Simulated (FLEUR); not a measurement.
# LiVS2: which magnetic order is lowest, part 2 of 3

Does LiVS2 prefer parallel or opposed moments?

FLEUR MaX-R8.1; LDA (VWN) with U = 4.1 eV, J = 0.9 eV on V d; all-electron FLAPW, Dirac cores, scalar-relativistic bands.

So far. Step 2 (Start 1: ferro +): After 28 cycles the largest moment stands at 1.89 μB.

## Step 3: Order 2, typed as antiferro q=(0,1/2,0) +-

An opposed order shows whether neighbours prefer unlike signs.

This order needs a doubled cell of 8 atoms. The mesh is halved along the doubled vector, so that both cells sample the same points. The k list default-1 (kpts.xml, not shown) is a Γ-centred 8×4×4 mesh.

The input, inp.xml:

```
<?xml version="1.0" encoding="UTF-8" standalone="no"?>
<fleurInput fleurInputVersion="0.39">
   <comment>
      LiVS2
   </comment>
   <calculationSetup>
      <cutoffs Kmax="4.24" Gmax="12.7" GmaxXC="12.7" numbands="0"/>
      <scfLoop itmax="130" minDistance="0.0001" maxIterBroyd="15" imix="Anderson" alpha="0.05" precondParam="0.0" spinf="2.0" sdNocoIR="T"/>
      <coreElectrons ctail="T" frcor="F" kcrel="0" coretail_lmax="0"/>
      <xcFunctional name="vwn" relativisticCorrections="F"/>
      <magnetism jspins="2"/>
      <soc l_soc="F" theta="0.0" phi="0.0" spav="F"/>
      <expertModes spex="0" secvar="F"/>
      <geometryOptimization l_f="F" forcealpha="1.0" forcemix="BFGS" epsdisp="0.00001" epsforce="0.00001"/>
      <ldaU l_linMix="F" mixParam="0.05" spinf="1.0"/>
   </calculationSetup>
   <cell>
      <bzIntegration valenceElectrons="52.0" mode="hist" fermiSmearingEnergy="0.00293995">
         <kPointListSelection listName="default-1"/>
         <xi:include xmlns:xi="http://www.w3.org/2001/XInclude" href="kpts.xml"> </xi:include>
      </bzIntegration>
      <xi:include xmlns:xi="http://www.w3.org/2001/XInclude" href="sym.xml"> </xi:include>
      <bulkLattice scale="1.0">
         <bravaisMatrix>
            <row-1>    6.3878412189853799     0.0000000000000000     0.0000000000000000</row-1>
            <row-2>   -6.3878412189853799    11.0640655419180014     0.0000000000000000</row-2>
            <row-3>    0.0000000000000000     0.0000000000000000    11.5993279254072590</row-3>
         </bravaisMatrix>
      </bulkLattice>
   </cell>
   <atomSpecies>
      <species name="Lithium (Li)" element="Li" atomicNumber="3">
         <mtSphere radius="2.8" gridPoints="925" logIncrement="0.011"/>
         <atomicCutoffs lmax="10" lnonsphr="8"/>
         <electronConfig flipSpins="F">
            <coreConfig>(1s1/2)</coreConfig>
            <valenceConfig>(2s1/2)</valenceConfig>
            <stateOccupation state="(2s1/2)" spinUp="0.500000" spinDown="0.500000"/>
         </electronConfig>
         <energyParameters s="2" p="2" d="3" f="4"/>
      </species>
      <species name="Vanadium (2.002" element="V" atomicNumber="23">
         <mtSphere radius="2.71" gridPoints="895" logIncrement="0.014"/>
         <atomicCutoffs lmax="10" lnonsphr="8"/>
         <electronConfig flipSpins="F">
            <coreConfig>(1s1/2) (2s1/2) (2p1/2) (2p3/2)</coreConfig>
            <valenceConfig>(3s1/2) (3p1/2) (3p3/2) (4s1/2) (3d3/2) (3d5/2)</valenceConfig>
            <stateOccupation state="(3d3/2)" spinUp="0.701" spinDown="0.499"/>
            <stateOccupation state="(3d5/2)" spinUp="1.8" spinDown="0.0"/>
         </electronConfig>
         <energyParameters s="4" p="4" d="3" f="4"/>
         <ldaU l="2" U="4.1" J="0.9" l_amf="F"/>
         <lo type="SCLO" l="0" n="3" eDeriv="0"/>
         <lo type="SCLO" l="1" n="3" eDeriv="0"/>
      </species>
      <species name="Vanadium (-2.002" element="V" atomicNumber="23">
         <mtSphere radius="2.71" gridPoints="895" logIncrement="0.014"/>
         <atomicCutoffs lmax="10" lnonsphr="8"/>
         <electronConfig flipSpins="F">
            <coreConfig>(1s1/2) (2s1/2) (2p1/2) (2p3/2)</coreConfig>
            <valenceConfig>(3s1/2) (3p1/2) (3p3/2) (4s1/2) (3d3/2) (3d5/2)</valenceConfig>
            <stateOccupation state="(3d3/2)" spinUp="0.499" spinDown="0.701"/>
            <stateOccupation state="(3d5/2)" spinUp="0.0" spinDown="1.8"/>
         </electronConfig>
         <energyParameters s="4" p="4" d="3" f="4"/>
         <ldaU l="2" U="4.1" J="0.9" l_amf="F"/>
         <lo type="SCLO" l="0" n="3" eDeriv="0"/>
         <lo type="SCLO" l="1" n="3" eDeriv="0"/>
      </species>
      <species name="Sulfur (S)" element="S" atomicNumber="16">
         <mtSphere radius="1.77" gridPoints="585" logIncrement="0.02"/>
         <atomicCutoffs lmax="6" lnonsphr="4"/>
         <electronConfig flipSpins="F">
            <coreConfig>(1s1/2) (2s1/2) (2p1/2) (2p3/2)</coreConfig>
            <valenceConfig>(3s1/2) (3p1/2) (3p3/2)</valenceConfig>
            <stateOccupation state="(3p1/2)" spinUp="0.666667" spinDown="0.666667"/>
            <stateOccupation state="(3p3/2)" spinUp="1.333333" spinDown="1.333333"/>
         </electronConfig>
         <energyParameters s="3" p="3" d="3" f="4"/>
      </species>
   </atomSpecies>
   <atomGroups>
      <atomGroup species="Lithium (Li)">
         <relPos label="                   1">.0000000000 .0000000000 1.000/2.000</relPos>
         <force calculate="T" relaxXYZ="TTT"/>
      </atomGroup>
      <atomGroup species="Lithium (Li)">
         <relPos label="                   2">.0000000000 1.000/2.000 1.000/2.000</relPos>
         <force calculate="T" relaxXYZ="TTT"/>
      </atomGroup>
      <atomGroup species="Vanadium (2.002">
         <relPos label="                   3">.0000000000 .0000000000 .0000000000</relPos>
         <force calculate="T" relaxXYZ="TTT"/>
      </atomGroup>
      <atomGroup species="Vanadium (-2.002">
         <relPos label="                   4">.0000000000 1.000/2.000 .0000000000</relPos>
         <force calculate="T" relaxXYZ="TTT"/>
      </atomGroup>
      <atomGroup species="Sulfur (S)">
         <relPos label="                   5">1.000/3.000 1.000/3.000 .2350000000</relPos>
         <relPos label="                   8">-1.000/3.000 -1.000/3.000 -.2350000000</relPos>
         <force calculate="T" relaxXYZ="TTT"/>
      </atomGroup>
      <atomGroup species="Sulfur (S)">
         <relPos label="                   6">1.000/3.000 -1.000/6.000 .2350000000</relPos>
         <relPos label="                   7">-1.000/3.000 1.000/6.000 -.2350000000</relPos>
         <force calculate="T" relaxXYZ="TTT"/>
      </atomGroup>
   </atomGroups>
   <output dos="F" band="F" slice="F">
      <bandDOS minEnergy="-.5*Htr" maxEnergy="0.5*Htr" sigma="0.015" storeEVData="T"/>
      <plotting iplot="0" polar="F">
         <plot TwoD="T" vec1="  1.0  0.0  0.0" vec2="  0.0  1.0  0.0" vec3="  0.0  0.0  1.0" zero="  0.0  0.0  0.0" file="plot"/>
      </plotting>
      <moessbauerParams electricFieldGradient="F" isomerShift="F" coreHyperfine="F" valenceHyperfine="F"/>
   </output>
</fleurInput>
```

The input, crystal.txt:

```
LiVS2
&input film=F cartesian=F /
3.38030000000  0.00000000000  0.00000000000
-3.38030000000  5.85485134480  0.00000000000
0.00000000000  0.00000000000  6.13810000000
1.8897261246
1.0 1.0 1.0

8
3 0.00000000000  0.00000000000  0.50000000000
3 0.00000000000  0.50000000000  0.50000000000
23 0.00000000000  0.00000000000  0.00000000000 : 2.002
23 0.00000000000  0.50000000000  0.00000000000 : -2.002
16 0.33333333340  0.33333333340  0.23500000000
16 0.33333333335  0.83333333335  0.23500000000
16 0.66666666665  0.16666666665  0.76500000000
16 0.66666666660  0.66666666660  0.76500000000

&kpt div1=8 div2=4 div3=4 gamma=T /
```

Started as:

```bash
> OMP_NUM_THREADS=1 inpgen -f crystal.txt > inpgen.log  # inp.xml is then edited as shown
> OMP_NUM_THREADS=1 mpirun -n 4 fleur_MPI > fleur.log
```

The program printed:

```text
[banner, memory and clock lines left out]
Welcome to FLEUR        (www.flapw.de)
      MaX-Release 8.1          (www.max-centre.eu)

 ========== k-point set info ==========
 Selected k-point list: default-1
 k-point list type: mesh
 8 x 4 x 4
 Number of k points: 68

 [... set-up left out ...]
 no density matrix found ... skipping LDA+U
Nuclear radius smaller than smallest radial mesh point for atom type 1 -- skipping its core isomer shift
Nuclear radius smaller than smallest radial mesh point for atom type 2 -- skipping its core isomer shift
 Reset of history
 Iteration:     1   Distance:      10.49901854 me/bohr^3
Nuclear radius smaller than smallest radial mesh point for atom type 1 -- skipping its core isomer shift
Nuclear radius smaller than smallest radial mesh point for atom type 2 -- skipping its core isomer shift
 Iteration:     2   Distance:      10.81328560 me/bohr^3
Nuclear radius smaller than smallest radial mesh point for atom type 1 -- skipping its core isomer shift
Nuclear radius smaller than smallest radial mesh point for atom type 2 -- skipping its core isomer shift
 Iteration:     3   Distance:       9.63764084 me/bohr^3
Nuclear radius smaller than smallest radial mesh point for atom type 1 -- skipping its core isomer shift
Nuclear radius smaller than smallest radial mesh point for atom type 2 -- skipping its core isomer shift
 Iteration:     4   Distance:       7.21482431 me/bohr^3
[... lines left out ...]
 Iteration:     5   Distance:       6.09130796 me/bohr^3
[... lines left out ...]
 Iteration:     6   Distance:       3.55612852 me/bohr^3
[... lines left out ...]
 Iteration:     7   Distance:       3.29638585 me/bohr^3
[... lines left out ...]
 Iteration:     8   Distance:       2.70724104 me/bohr^3
[... lines left out ...]
[... 13 iterations left out ...]
[... lines left out ...]
 Iteration:    28   Distance:       0.22969083 me/bohr^3
[... lines left out ...]
 Iteration:    29   Distance:       0.22951647 me/bohr^3
[... lines left out ...]
 Iteration:    30   Distance:       0.37757138 me/bohr^3
Nuclear radius smaller than smallest radial mesh point for atom type 1 -- skipping its core isomer shift
Nuclear radius smaller than smallest radial mesh point for atom type 2 -- skipping its core isomer shift
 Iteration:    31   Distance:       0.36635201 me/bohr^3
Nuclear radius smaller than smallest radial mesh point for atom type 1 -- skipping its core isomer shift
Nuclear radius smaller than smallest radial mesh point for atom type 2 -- skipping its core isomer shift
 Iteration:    32   Distance:       0.21126520 me/bohr^3
Nuclear radius smaller than smallest radial mesh point for atom type 1 -- skipping its core isomer shift
Nuclear radius smaller than smallest radial mesh point for atom type 2 -- skipping its core isomer shift
 Iteration:    33   Distance:       0.21396884 me/bohr^3

--- out.xml (last complete iteration) ---
<iteration numberForCurrentRun="   33" overallNumber="   33">
         [... left out ...]
         <bandgap value="0.0000094963" units="eV"/>
         <sumValenceSingleParticleEnergies value="-19.4877026022" units="Htr"/>
         <FermiEnergy value="0.2515770756" units="Htr"/>
         [... left out ...]
         <magneticMomentsInMTSpheres units="muBohr">
            <globalMagMoment atomType="1" vec="0.00000   0.00000   0.00325"/>
            <globalMagMoment atomType="2" vec="0.00000   0.00000  -0.00325"/>
            <globalMagMoment atomType="3" vec="0.00000   0.00000   1.85986"/>
            <globalMagMoment atomType="4" vec="0.00000   0.00000  -1.85987"/>
            <globalMagMoment atomType="5" vec="0.00000   0.00000   0.01933"/>
            <globalMagMoment atomType="6" vec="0.00000   0.00000  -0.01933"/>
         </magneticMomentsInMTSpheres>
         [... left out ...]
         <totalEnergy value="    -3501.8604562487" units="Htr">
            <sumOfEigenvalues value="    -1996.4595114673">
               <coreElectrons value="-1976.9718088650"/>
               <valenceElectrons value="-19.4877026022"/>
            </sumOfEigenvalues>
         [... left out ...]
            <freeEnergy value="-3501.8620289588"/>
            <extrapolationTo0K value="-3501.8612426038"/>
         </totalEnergy>
         [... left out ...]
         <ldaUDensityMatrixConvergence>
            <distance spin="1" distance="0.067844"/>
            <distance spin="2" distance="0.067839"/>
         </ldaUDensityMatrixConvergence>
         <densityConvergence units="me/bohr^3">
            <chargeDensity spin="1" distance="0.1373682275"/>
            <chargeDensity spin="2" distance="0.1373845965"/>
            <overallChargeDensity distance="0.2139688386"/>
            <spinDensity distance="0.1723555937"/>
         </densityConvergence>
      </iteration>
```

It took 14 min on 4 MPI ranks of Arm Neoverse V1, shared host; peak memory 1 GiB.

The run was cut off at its time limit.

After 33 cycles the density distance stands at 0.21 me/bohr³, above the threshold of 0.0001.

## Step 4: Start 3: antiferro q=(0,0,1/2) +-

Another pattern of signs weighs the neighbour shells otherwise.

This order needs a doubled cell of 8 atoms. The mesh is halved along the doubled vector, so that both cells sample the same points. The k list default-1 (kpts.xml, not shown) is a Γ-centred 8×8×2 mesh.

Edit inp.xml of step 3 so:

```diff
@@ -24,5 +24,5 @@
          <bravaisMatrix>
-            <row-1>    6.3878412189853799     0.0000000000000000     0.0000000000000000</row-1>
-            <row-2>   -6.3878412189853799    11.0640655419180014     0.0000000000000000</row-2>
-            <row-3>    0.0000000000000000     0.0000000000000000    11.5993279254072590</row-3>
+            <row-1>    6.3878412189664822     0.0000000000000000     0.0000000000000000</row-1>
+            <row-2>   -3.1939206094926900     5.5320327709778985     0.0000000000000000</row-2>
+            <row-3>    0.0000000000000000     0.0000000000000000    23.1986558508145180</row-3>
          </bravaisMatrix>
@@ -83,7 +83,4 @@
       <atomGroup species="Lithium (Li)">
-         <relPos label="                   1">.0000000000 .0000000000 1.000/2.000</relPos>
-         <force calculate="T" relaxXYZ="TTT"/>
-      </atomGroup>
-      <atomGroup species="Lithium (Li)">
-         <relPos label="                   2">.0000000000 1.000/2.000 1.000/2.000</relPos>
+         <relPos label="                   1">.0000000000 .0000000000 1.000/4.000</relPos>
+         <relPos label="                   2">.0000000000 .0000000000 -1.000/4.000</relPos>
          <force calculate="T" relaxXYZ="TTT"/>
@@ -95,3 +92,3 @@
       <atomGroup species="Vanadium (-2.002">
-         <relPos label="                   4">.0000000000 1.000/2.000 .0000000000</relPos>
+         <relPos label="                   4">.0000000000 .0000000000 1.000/2.000</relPos>
          <force calculate="T" relaxXYZ="TTT"/>
@@ -99,4 +96,4 @@
       <atomGroup species="Sulfur (S)">
-         <relPos label="                   5">1.000/3.000 1.000/3.000 .2350000000</relPos>
-         <relPos label="                   8">-1.000/3.000 -1.000/3.000 -.2350000000</relPos>
+         <relPos label="                   5">1.000/3.000 -1.000/3.000 .1175000000</relPos>
+         <relPos label="                   8">-1.000/3.000 1.000/3.000 -.1175000000</relPos>
          <force calculate="T" relaxXYZ="TTT"/>
@@ -104,4 +101,4 @@
       <atomGroup species="Sulfur (S)">
-         <relPos label="                   6">1.000/3.000 -1.000/6.000 .2350000000</relPos>
-         <relPos label="                   7">-1.000/3.000 1.000/6.000 -.2350000000</relPos>
+         <relPos label="                   6">1.000/3.000 -1.000/3.000 -.3825000000</relPos>
+         <relPos label="                   7">-1.000/3.000 1.000/3.000 .3825000000</relPos>
          <force calculate="T" relaxXYZ="TTT"/>
```

The input, crystal.txt:

```
LiVS2
&input film=F cartesian=F /
3.38029999999  0.00000000000  0.00000000000
-1.69015000000  2.92742567241  0.00000000000
0.00000000000  0.00000000000  12.27620000000
1.8897261246
1.0 1.0 1.0

8
3 0.00000000000  0.00000000000  0.25000000000
3 0.00000000000  0.00000000000  0.75000000000
23 0.00000000000  0.00000000000  0.00000000000 : 2.002
23 0.00000000000  0.00000000000  0.50000000000 : -2.002
16 0.33333333333  0.66666666667  0.11750000000
16 0.33333333333  0.66666666667  0.61750000000
16 0.66666666667  0.33333333333  0.38250000000
16 0.66666666667  0.33333333333  0.88250000000

&kpt div1=8 div2=8 div3=2 gamma=T /
```

The program printed:

```text
[banner, memory and clock lines left out]
Welcome to FLEUR        (www.flapw.de)
      MaX-Release 8.1          (www.max-centre.eu)

 ========== k-point set info ==========
 Selected k-point list: default-1
 k-point list type: mesh
 8 x 8 x 2
 Number of k points: 20

 [... set-up left out ...]
 no density matrix found ... skipping LDA+U
Nuclear radius smaller than smallest radial mesh point for atom type 1 -- skipping its core isomer shift
 Reset of history
 Iteration:     1   Distance:      10.38440590 me/bohr^3
[...]
[... left out ...]
            <freeEnergy value="-3501.8646038698"/>
            <extrapolationTo0K value="-3501.8645777078"/>
         </totalEnergy>
         [... left out ...]
         <ldaUDensityMatrixConvergence>
            <distance spin="1" distance="0.000006"/>
            <distance spin="2" distance="0.000005"/>
         </ldaUDensityMatrixConvergence>
         <densityConvergence units="me/bohr^3">
            <chargeDensity spin="1" distance="0.0000340683"/>
            <chargeDensity spin="2" distance="0.0000396095"/>
            <overallChargeDensity distance="0.0000677269"/>
            <spinDensity distance="0.0000295330"/>
         </densityConvergence>
      </iteration>
```

Run time: 4.1 min. Hardware: 4 MPI ranks; peak memory 0.59 GiB.

Spin moment in the muffin-tin sphere by atom:

```csv
atom,spin moment in the muffin-tin sphere (μB)
Li1,0.00
Li2,0.00
V3,1.88
V4,-1.88
S5,0.00
S6,0.00
S7,0.00
S8,0.00
```

Read from the output:

```yaml
free_energy: -95290.5903 eV
program_s_band_gap_on_this_mesh_in_a_metal_only_a_level_spacing: 0.6583 eV
magnetization: 0 μB
final_state: antiferromagnetic
```

It lies 0.201 meV a seeded atom under the first start, and its largest moment is 1.88 μB against 1.89 μB.

## Step 5: Energies of the orders

Free energies are divided by the number of seeded atoms, so that cells of unlike size compare. Wavevectors q in the names are fractions of the primitive cell's reciprocal vectors.

Orders:

```csv
start,final state,typed order kept,energy over the lowest (meV a seeded atom),largest sphere moment (μB),net moment (μB a primitive cell),mesh matched,CPU time (s)
ferro +,ferromagnetic,yes,0.2014,1.887,2,yes,263.1
"antiferro q=(0,0,1/2) +-",antiferromagnetic,yes,0,1.881,0,yes,989.1
```

(Continued in part 3 of 3.)

[Logs and program files are shortened in this print: banners, set-up blocks, solver, clock and traceback lines can be left out without a mark of their own.]

[Logs are printed without paths, hosts, clocks, repeated set-up lines and the standing remarks that a program may print on its own settings, such as how far it seeks lower states.]

[Hosts, paths, dates, database ids (printed as entryN), source tags and the programs' standing remarks are cut or masked in the printed files.]

[Where a cell is said to come from a database of computed structures, the database is the Materials Project.]
